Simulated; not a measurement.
# The antisite Zn_Se in ZnSe (F-43m) at charge −1, part 2 of 2

One charge state (−1) of a antisite in ZnSe (F-43m), run in a cell of 54 host atoms with 1 Se taken out and 1 Zn put in.

Plane-wave PAW DFT, r2SCAN and PBEsol; relaxation and single points of a defect supercell at fixed charge in a uniform background.

So far: Set-up; Relaxing the atoms, r2SCAN.

### Step 3. Single point

Level of this step: plane-wave PAW DFT, r2SCAN; single point of a charged defect supercell on the structure relaxed with r2SCAN; PAW set soft_1.

The relaxed structure is kept and the sampling changed to a 2×2×2 shifted mesh. This run also reports how far each state near the gap is spread, and the spin density at the nuclei.

The sampling is now a 2×2×2 shifted mesh.

File qm1_M1.point/input.yaml:

```yaml
crystal:
  checkpoint: "../qm1_M1.relax.run"
  host: checkpoint
total_charge: -1
basis:
  ecutwfc: 500
  xc_grid: 2
hamiltonian:
  xc: r2scan
  pseudopotentials: { kind: paw, paw: { folder: soft_1 } }
kpoints:
  mp_grid: { grid: [2, 2, 2], shift: [0.5, 0.5, 0.5] }
magnetization:
  spin_polarized: true
  initial_magnetization: 1
  spin_locking: { lock_magnetization: hard }
scf:
  occupations: { method: fermi_dirac, width: 0.01 }
  max_iter: 80
output:
  forces: true
  eigenvalues: true
  charged_corrections:
    epsilon: 7.48
    static_epsilon: 10.54
    defect_position: [0.416667, 0.416667, 0.416667]
  eigenstates: { localisation: true }
  populations: true
  efg: {}
checkpoint:
  read: "../qm1_M1.relax.run"
  write: "../qm1_M1.point.run"
  compress: false
  write_wavefunctions: false
  write_every: 100000
```

The run is started by

```
dft run input.yaml --threads 5 --pin off --max-ram 37683MiB --backend cuda --events-out ev --progress --plain --runs-dir out
```

Numbers of over 12 decimals in the logs are rounded to 6 here.

Log:

```text
[...]
crystal.checkpoint: the structure is that of <dir>, a `relax` run, at its step 16: its result, under r2scan at a charge of -1 e; 54 atoms read, 0 with a starting moment; crystal.structure_sha256 for this input is
[...]
concurrent solve slots: 4 of 5 are kept, ahead of what memory takes: no pass of the eigensolver takes more rounds on 4
[...]
GPU FFT provider: cuFFT
GPU libraries: cuBLAS 13.8.2, cuFFT 12.4.0, cuSOLVER 12.3.4
Crystal: 54 atoms, lattice volume = 1227.092 Å³
Basis set: ecut = 500 eV, 30923 PW (Γ), exchange–correlation on 180×180×180 points (8 copies of the dense FFT grid, shifted against one another)
Bands: 453, of which v1, the nominal top of the filled ones, is band 377 counted from 1 (376 counted from 0)
Symmetry: 1 space group operations
[...]
k-points: 4 of 8 (time reversal used)
[...]
Stability of the state it starts from, as read at its close in the collinear treatment: not read, because the mixer in use, unlike msr1, does not test its closes by its own steps (another_mixer); its run was given moments
Starting moments: Σ|m| = 1 μB on 54 of 54 sites; this step starts from the density that it was given
[...]
GPU buffer pool allocated for 729000 grid points (all kernels)
[...]
SCF iter  12: F=-235584.032072 eV  HF=-235584.032072 eV  |F-HF|=6.66e-9  |Δ(HF+E_count)|=   9.64e-8  Δρ=8.69e-7 (↑8.55e-7 ↓8.69e-7)  dr2=2.28e-8  dr2_τ=6.00e-11  dr2_m=2.72e-10  M=1.000 μB ∫|m|=1.108 μB  ethr=6.65e-12  ⟨swp⟩=4.4  Hψ=11451  notcnv=0
SCF 1 converged in 12 iterations: F = -235584.032072 eV  dr2 = 2.28e-8
[...]
this state was not tested for a lower state beside it, because the mixer in use, unlike msr1, does not test its closes by its own steps (another_mixer; see scf.mixing.algorithm and scf.lower_state_search)
SCF converged after 12 iterations
Magnetization: 1.0000 μB (377.0000 up, 376.0000 down)
Absolute magnetization: 1.1280 μB (∫|ρ↑−ρ↓|, with the PAW one-centre terms)
[...]
Per-site moments (μB) at R_I (Å): [(1.6838410635163392e-5, 1.007688), (0.000109286, 1.007688), (0.000411807, 1.013246), [... 51 left out ...]
Free energy (F): -235584.032072 eV
[...]
Internal energy: -235584.032072 eV  (E = F + TS)
E sigma→0 (E₀):  -235584.032072 eV
Fermi energy:    7.999186 (↑ 8.095408, ↓ 7.744175) eV
[...]
--- Forces (eV/Å), atoms counted from 1 ---
  atom   1  Zn    -0.01945315    -0.01721643    -0.02052486
  atom   2  Se     0.04785813     0.03007392     0.02973705
  [... 13 atoms left out ...]
  atom  16  Se    -0.00822472    -0.01502609     0.06296900
  [... 9 atoms left out ...]
  atom  26  Se     0.05724058     0.05568396     0.00805677
  atom  27  Zn    -0.08767696    -0.09979256    -0.08930981
  atom  28  Zn     0.13512298     0.14034283     0.00840624
  atom  29  Zn    -0.09204425    -0.07889953    -0.04714521
  atom  30  Se     0.05298573     0.05967048     0.03163787
  [... 1 atom left out ...]
  atom  32  Se     0.05871244     0.02434845     0.04420268
  atom  33  Zn    -0.09774017    -0.06161776    -0.03065602
  [... 6 atoms left out ...]
  atom  40  Se    -0.01737075     0.02409922     0.04164181
  [... 4 atoms left out ...]
  atom  45  Zn    -0.06705797    -0.05146467    -0.03941447
  [... 9 atoms left out ...]
  max |Σ_I F_I| component: 1.93e-4 eV/Å
--- PAW observables at the nuclei: V_zz in 10²¹ V/m², potentials from the cell's mean, atoms counted from 1 ---
  [... 30 lines on atoms farther from the defect left out ...]
  atom  16  Se V_zz =    -9.750205   η = 0.2461   by run symmetry: allowed
            electrostatic potential = -4710.338336 V   contact ρ = 269616.096005 e/Å³   contact ρ_s (e/Å³): all electrons +0.015907, valence +0.016353
  [... 18 lines on atoms farther from the defect left out ...]
  atom  26  Se V_zz =    -2.110077   η = 0.5880   by run symmetry: allowed
[...]
atom  27  Zn V_zz =    -3.191472   η = 0.5489   by run symmetry: allowed
[...]
atom  28  Zn V_zz =   +16.105746   η = 0.3416   by run symmetry: allowed
[...]
atom  29  Zn V_zz =    -2.113813   η = 0.5043   by run symmetry: allowed
[...]
atom  30  Se V_zz =    -1.255923   η = 0.5924   by run symmetry: allowed
[...]
atom  32  Se V_zz =    -6.160290   η = 0.7712   by run symmetry: allowed
[...]
atom  33  Zn V_zz =   +12.240079   η = 0.3908   by run symmetry: allowed
[...]
atom  40  Se V_zz =    +4.408413   η = 0.5686   by run symmetry: allowed
[...]
atom  45  Zn V_zz =    +6.840223   η = 0.2017   by run symmetry: allowed
[...]
--- Charged-cell corrections in eV (Makov–Payne, q = -1.000 e, ε = 7.480 of the electrons, 10.540 with the ions) ---
[...]
E_corr1          = +0.259677  (monopole, q²α_M/2εL)
  F Makov-Payne    = n/a  (the rows are of the electrons' constant alone; dft place-levels tells what screens the charge)
[...]
--- Band table (eV; the first three rows and the last of 8) ---
[...]
[... further k-points left out ...]
--- Löwdin populations: 54 sites ---
  site symbol       q [e]    m [muB]
     0     Zn     10.7118     0.0000
     1     Se     17.1172     0.0005
  [... 13 atoms left out ...]
    15     Se     17.1048    -0.0003
  [... 9 atoms left out ...]
    25     Se     17.1174     0.0437
    26     Zn     11.0126     0.1581
    27     Zn     11.5190    -0.0012
    28     Zn     10.9975     0.1827
    29     Se     17.1164     0.0459
  [... 1 atom left out ...]
    31     Se     17.1245     0.0061
    32     Zn     11.1220     0.0017
  [... 6 atoms left out ...]
    39     Se     17.1072    -0.0001
  [... 4 atoms left out ...]
    44     Zn     11.0034     0.0027
  [... 9 atoms left out ...]
  spilling = 0.007723 (of n_electrons = 753.000000)
```

Elapsed: 34 s, on 1 × NVIDIA H100 80GB HBM3 with 5 threads of AMD EPYC 7R13 (Zen 3), shared host; peak memory 3.8 GiB; 2.3 min of CPU time.

Under r2SCAN at a 2×2×2 shifted mesh the largest force component on this structure is 0.14 eV/Å, so it isn't at rest in these settings.

States next to the filling edge at the first k-point, on the run's own zero (eigenstates.tsv). The participation number counts the atoms that a state is spread over, of 54; bands count from 0.

| spin | band | energy (eV) | occupation | participation | largest share on | share |
| --- | --- | --- | --- | --- | --- | --- |
| down | 370 | 5.580 | 1.00 | 27.2 | Se16 | 0.11 |
| down | 371 | 5.650 | 1.00 | 33.4 | Se2 | 0.06 |
| down | 372 | 5.712 | 1.00 | 18.7 | Se16 | 0.17 |
| down | 373 | 5.996 | 1.00 | 36.9 | Se14 | 0.04 |
| down | 374 | 6.013 | 1.00 | 36.0 | Se16 | 0.05 |
| down | 375 | 7.212 | 1.00 | 11.1 | Zn28 | 0.19 |
| down | 376 | 8.396 | 0.00 | 12.1 | Zn28 | 0.18 |
| down | 377 | 8.748 | 0.00 | 44.6 | Zn28 | 0.06 |
| down | 378 | 9.067 | 0.00 | 9.5 | Zn28 | 0.22 |
| down | 379 | 9.285 | 0.00 | 46.3 | Zn33 | 0.04 |
| down | 380 | 9.433 | 0.00 | 23.4 | Zn33 | 0.15 |
| up | 371 | 5.640 | 1.00 | 33.4 | Se2 | 0.06 |
| up | 372 | 5.703 | 1.00 | 17.9 | Se16 | 0.18 |
| up | 373 | 5.984 | 1.00 | 36.3 | Se14 | 0.05 |
| up | 374 | 6.002 | 1.00 | 36.6 | Se16 | 0.05 |
| up | 375 | 7.045 | 1.00 | 11.1 | Zn28 | 0.18 |
| up | 376 | 7.722 | 1.00 | 7.9 | Zn28 | 0.24 |
| up | 377 | 8.682 | 0.00 | 49.4 | Zn37 | 0.03 |
| up | 378 | 8.984 | 0.00 | 9.0 | Zn28 | 0.24 |
| up | 379 | 9.274 | 0.00 | 46.3 | Zn33 | 0.04 |
| up | 380 | 9.408 | 0.00 | 23.7 | Zn33 | 0.15 |
| up | 381 | 9.573 | 0.00 | 34.4 | Zn19 | 0.07 |

Under r2SCAN at the first k-point of a 2×2×2 shifted mesh, the highest filled state is spin up, spread over 8 of 54 atoms, and the lowest empty one, 0.67 eV above it, is spin down, spread over 12 of 54 atoms.

Löwdin populations of the atoms near the centre, and their excess over far atoms of the same element, which can also hold differences between inequivalent host sites (the log counts sites from 0):

| atom | distance from the centre (Å) | electrons | excess |
| --- | --- | --- | --- |
| Zn28 | 0.30 | 11.519 | 0.805 |
| Zn33 | 2.14 | 11.122 | 0.408 |
| Zn45 | 2.34 | 11.003 | 0.290 |
| Zn29 | 2.50 | 10.998 | 0.284 |
| Zn27 | 2.51 | 11.013 | 0.299 |
| Se40 | 3.70 | 17.107 | -0.012 |
| Se16 | 3.90 | 17.105 | -0.014 |
| Se30 | 3.97 | 17.116 | -0.002 |

The largest moments in the atoms' spheres: Zn29 0.07, Zn28 0.07, Zn27 0.06, Se30 0.03, Se26 0.03, Se24 0.02 μB.

Isotropic hyperfine couplings from the contact spin densities (Fermi contact term with core polarisation, no dipolar part), the largest:

| atom | isotope | distance from the centre (Å) | contact spin density (e/Å³) | A (MHz) |
| --- | --- | --- | --- | --- |
| Zn29 | 67Zn | 2.50 | 7.12 | 295.6 |
| Zn27 | 67Zn | 2.51 | 6.48 | 269.0 |
| Se30 | 77Se | 3.97 | 1.81 | 229.7 |
| Se26 | 77Se | 4.01 | 1.80 | 228.3 |
| Se24 | 77Se | 4.12 | 0.635 | 80.6 |
| Se12 | 77Se | 4.07 | 0.516 | 65.5 |
| Se22 | 77Se | 4.14 | 0.512 | 64.9 |
| Se10 | 77Se | 4.07 | 0.392 | 49.7 |
| Zn25 | 67Zn | 6.16 | 0.982 | 40.8 |
| Se32 | 77Se | 3.98 | 0.283 | 35.9 |

### Step 4. Single point on the relaxed structure, PBEsol

PBEsol on the same structure is run to see how far the result rests on the functional, though not on the errors that semilocal functionals share.

File qm1_M1.pbesol/input.yaml:

```yaml
crystal:
  checkpoint: "../qm1_M1.relax.run"
  host: checkpoint
total_charge: -1
basis:
  ecutwfc: 420
  xc_grid: 2
hamiltonian:
  xc: pbesol
  pseudopotentials: { kind: paw, paw: { folder: soft_1 }, xc_functional: pbe }
kpoints:
  mp_grid: { grid: [2, 2, 2], shift: [0.5, 0.5, 0.5] }
magnetization:
  spin_polarized: true
  initial_magnetization: 1
  spin_locking: { lock_magnetization: hard }
scf:
  occupations: { method: fermi_dirac, width: 0.01 }
  max_iter: 80
output:
  forces: true
  eigenvalues: true
  charged_corrections:
    epsilon: 7.48
    static_epsilon: 10.54
    defect_position: [0.416667, 0.416667, 0.416667]
checkpoint:
  write: "../qm1_M1.pbesol.run"
  compress: false
  write_wavefunctions: false
  write_every: 100000
```

Log:

```text
[...]
GPU FFT provider: cuFFT
GPU libraries: cuBLAS 13.8.2, cuFFT 12.4.0, cuSOLVER 12.3.4
Crystal: 54 atoms, lattice volume = 1227.092 Å³
Basis set: ecut = 420 eV, 23973 PW (Γ), exchange–correlation on 162×162×162 points (8 copies of the dense FFT grid, shifted against one another)
Bands: 453, of which v1, the nominal top of the filled ones, is band 377 counted from 1 (376 counted from 0)
Symmetry: 1 space group operations
[...]
k-points: 4 of 8 (time reversal used)
[...]
Starting moments: Σ|m| = 1 μB on 54 of 54 sites
[...]
GPU buffer pool allocated for 531441 grid points (all kernels)
[...]
SCF iter   1: F=—  HF=-232933.088954 eV  |F-HF|=—  |Δ(HF+E_count)|=         —  Δρ=2.93e-2 (↑2.87e-2 ↓2.93e-2)  dr2=5.69e1  dr2_m=3.27e-2  M=1.000 μB ∫|m|=1.010 μB  β_m=0.30  ethr=3.10e-3  ⟨swp⟩=6.0  Hψ=15040  notcnv=0  defer=107
[...]
atom   1  Zn    -0.02084112    -0.02031583    -0.02106153
  atom   2  Se     0.04998480     0.03555067     0.02800156
  [... 13 atoms left out ...]
  atom  16  Se    -0.01610662    -0.00124219     0.08458731
  [... 9 atoms left out ...]
  atom  26  Se     0.09976137     0.10010099     0.00705763
  atom  27  Zn    -0.15217976    -0.16559384    -0.15340333
  atom  28  Zn     0.10737021     0.14994204     0.05337246
  atom  29  Zn    -0.02525152    -0.00656591    -0.10134339
  atom  30  Se     0.00616584     0.01308036     0.02807486
  [... 1 atom left out ...]
  atom  32  Se     0.04738425     0.02169974     0.04197244
  atom  33  Zn    -0.07670402    -0.07084417    -0.00937425
  [... 6 atoms left out ...]
  atom  40  Se    -0.00802712     0.01938595     0.04987374
  [... 4 atoms left out ...]
  atom  45  Zn    -0.09246767    -0.01359089    -0.03756275
  [... 9 atoms left out ...]
  max |Σ_I F_I| component: 1.47e-5 eV/Å
[...]
E_corr1          = +0.259677  (monopole, q²α_M/2εL)
[...]
--- Band table (eV; the first three rows and the last of 8) ---
[...]
[... further k-points left out ...]
[key lines of the parts left out:]
SCF converged after 13 iterations
Magnetization: 1.0000 μB (377.0000 up, 376.0000 down)
Free energy (F): -232919.133736 eV
Fermi energy:    7.891089 (↑ 8.011484, ↓ 7.585311) eV
```

Elapsed: 6 s, on 1 × NVIDIA H100 80GB HBM3 with 5 threads; peak memory 1.6 GiB.

Under PBEsol at a 2×2×2 shifted mesh the largest force component on this structure is 0.17 eV/Å, so it isn't at rest in these settings. Filled and empty levels lie 0.20 eV apart.

The largest moments in the atoms' spheres: Zn29 0.07, Zn28 0.06, Zn27 0.05, Se30 0.03, Se26 0.03, Se24 0.02 μB.

From the caveats of place-levels on the r2SCAN run of this state at a 2×2×2 shifted mesh, each cut to its opening words:

- charge −1 (1 μB): it parts from the run at its places by a charge that spreads by about 1.8 Å along one vector (1.7 Å or more is wide), by its potential at epsilon 7.48, taken [...]
- charge −1 (1 μB): flagged: stability check not made

### Step 5. Outcome

```json
{"charge": "−1", "total moment": "1.00 μB, locked in the input", "energy gained in the first finished relaxation of this state as set up": "1.07 eV, from the randomly displaced start", "largest displacement from the ideal sites (r2SCAN)": "1.12 Å", "neighbours of Zn28 (r2SCAN)": "Zn 2.32, Zn 2.38, Zn 2.44, Zn 2.47, Se 3.59, Se 3.87, Se 3.89 Å", "correction by place-levels, image charge and alignment (r2SCAN)": "0.24 eV", "move of Zn28 off its site": "0.29 Å", "highest filled state at the first k-point": "spin up, spread over 8 of 54 atoms", "lowest empty state at the first k-point": "0.67 eV above it, spin down, spread over 12 of 54 atoms", "largest contact hyperfine coupling": "296 MHz (67Zn, Zn29)"}
```

At charge −1 the cell relaxes by 1.07 eV from its start (a figure that depends in part on that start) in its first finished relaxation; after the last one (r2SCAN) atoms stand up to 1.12 Å from the ideal sites; at the first k-point the highest filled state is spread over 8 of 54 atoms and the lowest empty one lies 0.67 eV above it. place-levels (r2SCAN) holds charge −1 at 1 μB, and puts (0/−1) at 1.75 eV and (−1/−2) at 1.91 eV (with band filling) above the valence top, with a gap of 1.86 eV. The energy fell by 1.073 eV from the randomly displaced start; against the sites as typed, Zn33 ends farthest off, by 1.12 Å, once the mean shift is taken out. Under r2SCAN at a 2×2×2 shifted mesh the largest force component on this structure is 0.14 eV/Å, so it isn't at rest in these settings. Against a neutral run at the same places, place-levels reads the difference in charge as wide (1.77 Å where it is widest against the cell, wide from 1.70 Å); the carrier so read can be that of either run. Under PBEsol at a 2×2×2 shifted mesh, the place-levels run that reads this state adds a band-filling term of -0.35 eV, which it does where it finds carriers beyond a band edge of the host. Keep in mind: r2SCAN makes the gap too small and tends to spread out bound carriers; force components of up to 0.14 eV/Å remain in a run at the final settings.

[Logs are printed without paths, hosts, clocks, repeated set-up lines and the standing remarks that a program may print on its own settings, such as how far it seeks lower states.]

[Hosts, paths, dates, database ids (printed as entryN), source tags and the programs' standing remarks are cut or masked in the printed files.]

[A defect's name tells the site on which it was built; relaxed atoms can leave that site.]

[For some hosts the program warned that the k-mesh of the response run may be too coarse for force constants and the static dielectric constant; such warnings are not shown here.]
